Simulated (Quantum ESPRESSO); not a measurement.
# ZrS2 (P-3m1): phonons by level of theory, part 4 of 9

How much do the vibrations of ZrS2 (P-3m1) move from one level of theory to another?

Quantum ESPRESSO 7.5; DFT LDA, scalar-relativistic, plane waves, PseudoDojo norm-conserving pseudopotentials.

So far. Step 12 (Zone-centre response, PBEsol, PseudoDojo NC): The acoustic modes at Γ come out as far as 6.9 cm⁻¹ from zero, where they should vanish, a small numerical error; the Born charges miss their sum rule by 0.071 e, too much: mesh or cutoff is short for the field response. Step 13 (Modes with the sum rule, PBEsol, PseudoDojo NC): With PBEsol and PseudoDojo NC the highest optical mode lies at 323 cm⁻¹, -0.9 % from the first level, in a cell 6.0 % larger.

## Step 14: Check by a frozen phonon, PBEsol, PseudoDojo NC

Level of this step: DFT PBEsol, scalar-relativistic, plane waves, PseudoDojo norm-conserving pseudopotentials (Quantum ESPRESSO).

The atoms are moved along one mode, by 0.015 Å at most in any Cartesian component, and the restoring forces give its frequency without the response code: a check of the response kernel of this functional.

Contents of frozen.in:

```
&control
   calculation = 'scf'
   prefix = 'x'
   outdir = './tmp'
   pseudo_dir = './pseudo'
   tprnfor = .true.
/
&system
   ibrav = 0
   nat = 3
   ntyp = 2
   ecutwfc = 66.0
   occupations = 'fixed'
   nbnd = 14
/
&electrons
   conv_thr = 1.0d-11
   mixing_beta = 0.7
   electron_maxstep = 100
/
ATOMIC_SPECIES
 Zr     91.2240  Zr.upf
 S      32.0600  S.upf
CELL_PARAMETERS angstrom
     3.627431066    0.000000000    0.000000000
    -1.813715532    3.141447454    0.000000000
     0.000000000    0.000000000    5.886207350
ATOMIC_POSITIONS crystal
 Zr     0.000000000   0.000000000   0.001791170
 S      0.666666667   0.333333333   0.750459698
 S      0.333333333   0.666666667   0.244443642
K_POINTS automatic
 9 9 4 0 0 0
```

Started as:

```
$ OMP_NUM_THREADS=1 mpirun -n 8 pw.x -nk 8 -in frozen.in > frozen.out
```

Output:

```text
[banners, grids, parts of the stress and lines that vanish by symmetry left out]
[banner, memory and clock lines left out]
Program PWSCF v.7.5

     Message from routine setup:
     using ibrav=0 with symmetry is DISCOURAGED, use correct ibrav instead

     G-vector sticks info

     bravais-lattice index     =            0
     lattice parameter (alat)  =       6.8549  a.u.
     unit-cell volume          =     452.6485 (a.u.)^3
     number of atoms/cell      =            3
     number of atomic types    =            2
     number of electrons       =        24.00
     number of Kohn-Sham states=           14
     kinetic-energy cutoff     =      66.0000  Ry
     charge density cutoff     =     264.0000  Ry
     scf convergence threshold =      1.0E-11
     mixing beta               =       0.7000
     number of iterations used =            8  plain     mixing
     Exchange-correlation= PBESOL
                           (   1   4  10   8   0   0   0)

     celldm(1)=   6.854851  celldm(2)=   0.000000  celldm(3)=   0.000000
     celldm(4)=   0.000000  celldm(5)=   0.000000  celldm(6)=   0.000000

     crystal axes: (cart. coord. in units of alat)
               a(1) = (   1.000000   0.000000   0.000000 )
               a(2) = (  -0.500000   0.866025   0.000000 )
               a(3) = (   0.000000   0.000000   1.622693 )

     reciprocal axes: (cart. coord. in units 2 pi/alat)
               b(1) = (  1.000000  0.577350 -0.000000 )
               b(2) = (  0.000000  1.154701  0.000000 )
               b(3) = (  0.000000 -0.000000  0.616259 )

     PseudoPot. # 1 for Zr read from file:
     ./pseudo/Zr.upf
     Pseudo is Norm-conserving + core correction, Zval = 12.0
     Using radial grid of 1604 points,  6 beta functions with:
                l(1) =   0
                l(2) =   0
                l(3) =   1
                l(4) =   1
                l(5) =   2
                l(6) =   2

     PseudoPot. # 2 for S  read from file:
     ./pseudo/S.upf
     Pseudo is Norm-conserving + core correction, Zval =  6.0
     Using radial grid of 1146 points,  6 beta functions with:
                l(1) =   0
                l(2) =   0
                l(3) =   1
                l(4) =   1
                l(5) =   2
                l(6) =   2

     atomic species   valence    mass     pseudopotential
     Zr               12.00    91.22400     Zr( 1.00)
     S                 6.00    32.06000     S ( 1.00)

      6 Sym. Ops. (no inversion) found

   Cartesian axes

     site n.     atom                  positions (alat units)
         1        Zr     tau(   1) = (   0.0000000   0.0000000   0.0029065  )
         2        S      tau(   2) = (   0.5000000   0.2886751   1.2177658  )
         3        S      tau(   3) = (  -0.0000000   0.5773503   0.3966570  )

     number of k points=    43
                       cart. coord. in units 2pi/alat
        k(    1) = (   0.0000000   0.0000000   0.0000000), wk =   0.0061728
        k(    2) = (   0.0000000   0.0000000   0.1540649), wk =   0.0123457
        k(    3) = (   0.0000000   0.0000000  -0.3081297), wk =   0.0061728
        [... further k-points left out ...]

     Dense  grid:    32787 G-vectors     FFT dimensions: (  36,  36,  60)

     Initial potential from superposition of free atoms

     starting charge      23.9978, renormalised to      24.0000
     Starting wfcs are   18 randomized atomic wfcs

     per-process dynamical memory:    26.8 Mb

     Self-consistent Calculation

     iteration #  1     ecut=    66.00 Ry     beta= 0.70
     Davidson diagonalization with overlap
     ethr =  1.00E-02,  avg # of iterations =  2.0

     Threshold (ethr) on eigenvalues was too large:
     Diagonalizing with lowered threshold

     Davidson diagonalization with overlap
     ethr =  6.93E-04,  avg # of iterations =  1.5

     total energy              =    -145.54478309 Ry
     estimated scf accuracy    <       0.17076559 Ry

     iteration #  2     ecut=    66.00 Ry     beta= 0.70
     Davidson diagonalization with overlap
     ethr =  7.12E-04,  avg # of iterations =  4.2

     total energy              =    -145.55648094 Ry
     estimated scf accuracy    <       0.18980586 Ry

     iteration #  3     ecut=    66.00 Ry     beta= 0.70
     Davidson diagonalization with overlap
     ethr =  7.12E-04,  avg # of iterations =  2.9

     total energy              =    -145.60314655 Ry
     estimated scf accuracy    <       0.02740510 Ry

     iteration #  4     ecut=    66.00 Ry     beta= 0.70
     Davidson diagonalization with overlap
     ethr =  1.14E-04,  avg # of iterations =  2.0

     total energy              =    -145.60765087 Ry
     estimated scf accuracy    <       0.00099060 Ry

     iteration #  5     ecut=    66.00 Ry     beta= 0.70
     Davidson diagonalization with overlap
     ethr =  4.13E-06,  avg # of iterations =  4.3

     total energy              =    -145.60802955 Ry
     estimated scf accuracy    <       0.00026049 Ry

     iteration #  6     ecut=    66.00 Ry     beta= 0.70
     Davidson diagonalization with overlap
     ethr =  1.09E-06,  avg # of iterations =  2.3

     total energy              =    -145.60807362 Ry
     estimated scf accuracy    <       0.00000722 Ry

     iteration #  7     ecut=    66.00 Ry     beta= 0.70
     Davidson diagonalization with overlap
     ethr =  3.01E-08,  avg # of iterations =  4.6

     total energy              =    -145.60807842 Ry
     estimated scf accuracy    <       0.00000486 Ry

     iteration #  8     ecut=    66.00 Ry     beta= 0.70
     Davidson diagonalization with overlap
     ethr =  2.03E-08,  avg # of iterations =  2.0

     total energy              =    -145.60807877 Ry
     estimated scf accuracy    <       0.00000039 Ry

     iteration #  9     ecut=    66.00 Ry     beta= 0.70
     Davidson diagonalization with overlap
     ethr =  1.64E-09,  avg # of iterations =  4.2

     total energy              =    -145.60807898 Ry
     estimated scf accuracy    <       0.00000011 Ry

     iteration # 10     ecut=    66.00 Ry     beta= 0.70
     Davidson diagonalization with overlap
     ethr =  4.57E-10,  avg # of iterations =  1.5

     total energy              =    -145.60807894 Ry
     estimated scf accuracy    <       0.00000012 Ry

     iteration # 11     ecut=    66.00 Ry     beta= 0.70
     Davidson diagonalization with overlap
     ethr =  4.57E-10,  avg # of iterations =  2.0

     total energy              =    -145.60807896 Ry
     estimated scf accuracy    <          2.7E-09 Ry

     iteration # 12     ecut=    66.00 Ry     beta= 0.70
     Davidson diagonalization with overlap
     ethr =  1.12E-11,  avg # of iterations =  5.0

     total energy              =    -145.60807896 Ry
     estimated scf accuracy    <          3.3E-09 Ry

     iteration # 13     ecut=    66.00 Ry     beta= 0.70
     Davidson diagonalization with overlap
     ethr =  1.12E-11,  avg # of iterations =  2.0

     total energy              =    -145.60807896 Ry
     estimated scf accuracy    <          3.8E-10 Ry

     iteration # 14     ecut=    66.00 Ry     beta= 0.70
     Davidson diagonalization with overlap
     ethr =  1.57E-12,  avg # of iterations =  4.1

     total energy              =    -145.60807896 Ry
     estimated scf accuracy    <          2.7E-11 Ry

     iteration # 15     ecut=    66.00 Ry     beta= 0.70
     Davidson diagonalization with overlap
     ethr =  1.11E-13,  avg # of iterations =  3.0

     total energy              =    -145.60807896 Ry
     estimated scf accuracy    <          3.0E-11 Ry

     iteration # 16     ecut=    66.00 Ry     beta= 0.70
     Davidson diagonalization with overlap
     ethr =  1.11E-13,  avg # of iterations =  2.0

     End of self-consistent calculation

          k = 0.0000 0.0000 0.0000 (  4043 PWs)   bands (ev):

   -41.5716 -19.6896 -19.5213 -19.5213  -5.5698  -4.0134   2.6422   4.4112
     4.4112   7.1854   7.1854   7.2310   8.7711   8.7711

          k = 0.0000 0.0000 0.1541 (  4115 PWs)   bands (ev):

   -41.5716 -19.6900 -19.5213 -19.5213  -5.4533  -4.2048   3.0856   4.4309
     4.4309   6.3344   7.1128   7.1128   8.7525   8.7525

     [... levels at further k-points left out ...]

     highest occupied, lowest unoccupied level (ev):     7.2496    8.0568

!    total energy              =    -145.60807896 Ry
     estimated scf accuracy    <          3.4E-12 Ry

     The total energy is the sum of the following terms:
     one-electron contribution =     -48.77582509 Ry
     hartree contribution      =      32.82103248 Ry
     xc contribution           =     -32.52060859 Ry
     ewald contribution        =     -97.13267776 Ry

     convergence has been achieved in  16 iterations

     Forces acting on atoms (cartesian axes, Ry/au):

     atom    1 type  1   force =     0.00000000    0.00000000   -0.01438130
     atom    2 type  2   force =     0.00000000    0.00000000    0.00718588
     atom    3 type  2   force =     0.00000000    0.00000000    0.00719541

     Total force =     0.017613     Total SCF correction =     0.000005

     XML data file, charge density, pseudopotentials, collected wavefunctions
```

Elapsed: 11 s, on 8 MPI ranks of Arm Neoverse V1, shared host.

Read from the output:

```
gap on the k-mesh              : 0.8072 eV
frequency from the forces      : 323.3 cm⁻¹
frequency from linear response : 323.2 cm⁻¹
```

The forces give 323.3 cm⁻¹ against 323.2 cm⁻¹ from linear response after the sum rule.

## Step 15: A frozen mode, PBEsol, PseudoDojo NC

The atoms are moved along one mode, by 0.015 Å at most in any Cartesian component, and the restoring forces give its frequency without the response code: a check of the response kernel of this functional.

frozen.in, as its differences from that of step 14:

```diff
@@ -28,5 +28,5 @@
 ATOMIC_POSITIONS crystal
- Zr     0.000000000   0.000000000   0.001791170
- S      0.666666667   0.333333333   0.750459698
- S      0.333333333   0.666666667   0.244443642
+ Zr     0.004233104   0.002652210   0.000000000
+ S      0.660644475   0.329559266   0.753008028
+ S      0.327311142   0.662892599   0.246991972
 K_POINTS automatic
```

Output:

```text
[banners, grids, parts of the stress and lines that vanish by symmetry left out]
[banner, memory and clock lines left out]
Program PWSCF v.7.5

[...]
kinetic-energy cutoff     =      66.0000  Ry
     charge density cutoff     =     264.0000  Ry
     scf convergence threshold =      1.0E-11
[...]
Exchange-correlation= PBESOL
                           (   1   4  10   8   0   0   0)
[...]
number of k points=   163
[...]
End of self-consistent calculation
[...]
highest occupied, lowest unoccupied level (ev):     7.2491    8.0591
!    total energy              =    -145.60829071 Ry
[...]
convergence has been achieved in  13 iterations
[...]
atom    1 type  1   force =    -0.00347348   -0.00274505    0.00002050
     atom    2 type  2   force =     0.00194379    0.00142174   -0.00022616
     atom    3 type  2   force =     0.00152969    0.00132331    0.00020566
     Total force =     0.005439     Total SCF correction =     0.000005

     XML data file, charge density, pseudopotentials, collected wavefunctions
```

Run time: 30 s. Hardware: 8 MPI ranks; 4 min of CPU time.

Numbers from this step:

```
gap on the k-mesh              : 0.8100 eV
frequency from the forces      : 158.9 cm⁻¹
frequency from linear response : 157.6 cm⁻¹
```

The forces give 158.9 cm⁻¹ against 157.6 cm⁻¹ from linear response after the sum rule.

## Step 16: Relaxation, PBE, PseudoDojo NC

The potential files change with the level, under the same file names as before.

This step: DFT PBE, scalar-relativistic, plane waves, PseudoDojo norm-conserving pseudopotentials (Quantum ESPRESSO 7.5).

Contents of relax.in:

```
&control
   calculation = 'vc-relax'
   prefix = 'x'
   outdir = './tmp'
   pseudo_dir = './pseudo'
   tprnfor = .true.
   tstress = .true.
   forc_conv_thr = 2.0d-05
   etot_conv_thr = 1.0d-07
   nstep = 40
/
&system
   ibrav = 0
   nat = 3
   ntyp = 2
   ecutwfc = 79
   occupations = 'fixed'
   nbnd = 14
/
&electrons
   conv_thr = 1.0d-11
   mixing_beta = 0.7
   electron_maxstep = 100
/
&ions
/
&cell
   press_conv_thr = 0.2
/
ATOMIC_SPECIES
 Zr     91.2240  Zr.upf
 S      32.0600  S.upf
CELL_PARAMETERS angstrom
     3.596063989    0.000000000    0.000000000
    -1.798031992    3.114282769    0.000000000
     0.000000000    0.000000000    5.652541887
ATOMIC_POSITIONS crystal
 Zr     0.000000000   0.000000000   0.000000000
 S      0.666666667   0.333333333   0.743139567
 S      0.333333333   0.666666667   0.256860433
K_POINTS automatic
 12 12 6 0 0 0
```

Started as:

```
$ OMP_NUM_THREADS=1 mpirun -n 8 pw.x -nk 8 -in relax.in > relax.out
```

Output:

```text
[banners, grids, parts of the stress and lines that vanish by symmetry left out]
[banner, memory and clock lines left out]
Program PWSCF v.7.5

[...]
kinetic-energy cutoff     =      79.0000  Ry
     charge density cutoff     =     316.0000  Ry
     scf convergence threshold =      1.0E-11
[...]
energy convergence thresh.=      1.0E-07
     force convergence thresh. =      2.0E-05
     press convergence thresh. =      2.0E-01
     Exchange-correlation= PBE
                           (   1   4   3   4   0   0   0)
[...]
12 Sym. Ops., with inversion, found
[...]
number of k points=   100
[...]
End of self-consistent calculation
[...]
highest occupied, lowest unoccupied level (ev):     8.3308    8.9125
!    total energy              =    -145.59078350 Ry
[...]
convergence has been achieved in  16 iterations
[...]
charge density cutoff     =     316.0000  Ry
     scf convergence threshold =      2.4E-13
[...]
press convergence thresh. =      2.0E-01
     Exchange-correlation= PBE
                           (   1   4   3   4   0   0   0)
[...]
12 Sym. Ops., with inversion, found
[...]
number of k points=   100
[...]
End of self-consistent calculation
[...]
highest occupied, lowest unoccupied level (ev):     5.2709    6.3918
!    total energy              =    -145.60047199 Ry
[...]
convergence has been achieved in  18 iterations
[...]
atom    1 type  1   force =     0.00000000    0.00000000    0.00000000
     atom    2 type  2   force =    -0.00000000   -0.00000000    0.00001033
     atom    3 type  2   force =    -0.00000000   -0.00000000   -0.00001033
     Total force =     0.000015     Total SCF correction =     0.000001
[...]
total   stress  (Ry/bohr**3)                   (kbar)     P=        0.16
[...]
XML data file, charge density, pseudopotentials, collected wavefunctions
```

Run time: 5.8 min. Hardware: 8 MPI ranks; 46 min of CPU time.

The steps of the relaxation:

| step | energy less that of the first step (eV) | largest force (eV/Å) | pressure (GPa) | volume (Å³) |
| --- | --- | --- | --- | --- |
| 1 | 0.0000 | 0.2852 | 6.07 | 63.30 |
| 2 | -0.0519 | 0.1508 | 2.31 | 65.28 |
| 3 | -0.0658 | 0.3271 | 0.48 | 66.65 |
| 4 | -0.0741 | 0.3552 | -0.31 | 67.64 |
| 5 | -0.0812 | 0.3250 | -0.59 | 68.34 |
| 6 | -0.0901 | 0.2492 | -0.68 | 69.18 |
| 7 | -0.1000 | 0.1175 | -0.53 | 70.27 |
| 8 | -0.1073 | 0.0559 | -0.09 | 71.57 |
| 9 | -0.1110 | 0.1134 | 0.15 | 72.16 |
| 10 | -0.1167 | 0.1455 | 0.39 | 72.87 |
| 11 | -0.1236 | 0.1352 | 0.55 | 73.86 |
| 12 | -0.1290 | 0.0627 | 0.50 | 75.35 |
| 13 | -0.1302 | 0.0194 | 0.29 | 76.31 |
| 14 | -0.1308 | 0.0051 | 0.07 | 77.39 |
| 15 | -0.1309 | 0.0045 | 0.00 | 77.96 |
| 16 | -0.1309 | 0.0012 | -0.01 | 78.07 |
| 17 | -0.1309 | 0.0002 | 0.00 | 78.07 |
| 18 | -0.1318 | 0.0003 | 0.02 | 78.07 |

| cell as run | before | after | change |
| --- | --- | --- | --- |
| a (Å) | 3.596 | 3.685 | +2.5 % |
| b (Å) | 3.596 | 3.685 | +2.5 % |
| c (Å) | 5.653 | 6.637 | +17.4 % |
| volume (Å³/atom) | 21.10 | 26.02 | +23.3 % |

The atoms that moved most (Å, as changes of fractional coordinates times the final cell):

| atom | dx | dy | dz | length |
| --- | --- | --- | --- | --- |
| S2 | 0.000 | 0.000 | 0.256 | 0.256 |
| S3 | 0.000 | 0.000 | -0.256 | 0.256 |

Final coordinates:

```xyz
3
Lattice="3.6854 0.0000 0.0000 -1.8427 3.1916 0.0000 0.0000 0.0000 6.6372" Properties=species:S:1:pos:R:3 pbc="T T T"
Zr    0.0000    0.0000    0.0000
S     1.8427    1.0639    5.1882
S     0.0000    2.1278    1.4489
```

This step gave:

```yaml
volume_per_atom: 26.02 Å³
pressure: 0.016 GPa
gap_on_the_k_mesh: 1.121 eV
```

The volume changes by +23.3 % from the cell with which this run began.

## Step 17: Ground state, PBE, PseudoDojo NC

Contents of scf.in:

```
&control
   calculation = 'scf'
   prefix = 'x'
   outdir = './tmp'
   pseudo_dir = './pseudo'
   tprnfor = .true.
   tstress = .true.
/
&system
   ibrav = 0
   nat = 3
   ntyp = 2
   ecutwfc = 66.0
   occupations = 'fixed'
   nbnd = 14
/
&electrons
   conv_thr = 1.0d-12
   mixing_beta = 0.7
   electron_maxstep = 100
/
ATOMIC_SPECIES
 Zr     91.2240  Zr.upf
 S      32.0600  S.upf
CELL_PARAMETERS angstrom
     3.685380719    0.000000000    0.000000000
    -1.842690358    3.191633326    0.000000000
     0.000000000    0.000000000    6.637171543
ATOMIC_POSITIONS crystal
 Zr     0.000000000   0.000000000   0.000000000
 S      0.666666667   0.333333333   0.781695460
 S      0.333333333   0.666666667   0.218304540
K_POINTS automatic
 9 9 4 0 0 0
```

Started as:

```
$ OMP_NUM_THREADS=1 mpirun -n 8 pw.x -nk 8 -in scf.in > scf.out
```

Output:

```text
[banners, grids, parts of the stress and lines that vanish by symmetry left out]
[banner, memory and clock lines left out]
Program PWSCF v.7.5

[...]
kinetic-energy cutoff     =      66.0000  Ry
     charge density cutoff     =     264.0000  Ry
     scf convergence threshold =      1.0E-12
[...]
Exchange-correlation= PBE
                           (   1   4   3   4   0   0   0)
[...]
12 Sym. Ops., with inversion, found
[...]
number of k points=    43
[...]
End of self-consistent calculation
[...]
highest occupied, lowest unoccupied level (ev):     5.2713    6.4173
!    total energy              =    -145.60039471 Ry
[...]
convergence has been achieved in  18 iterations
[...]
atom    1 type  1   force =    -0.00000000    0.00000000    0.00000000
     atom    2 type  2   force =    -0.00000000    0.00000000    0.00004238
     atom    3 type  2   force =     0.00000000   -0.00000000   -0.00004238
     Total force =     0.000060     Total SCF correction =     0.000002
[...]
total   stress  (Ry/bohr**3)                   (kbar)     P=        0.18
[...]
XML data file, charge density, pseudopotentials, collected wavefunctions
```

Elapsed: 16 s, on 8 MPI ranks.

This step gave:

```yaml
pressure: 0.018 GPa
gap_on_the_k_mesh: 1.146 eV
```

(Continued in part 5 of 9.)

[Host names and launcher messages were left out of these logs when they were recorded.]

[Logs are printed without paths, hosts, clocks, repeated set-up lines and the standing remarks that a program may print on its own settings, such as how far it seeks lower states.]

[Hosts, paths, dates, database ids (printed as entryN), source tags and the programs' standing remarks are cut or masked in the printed files.]
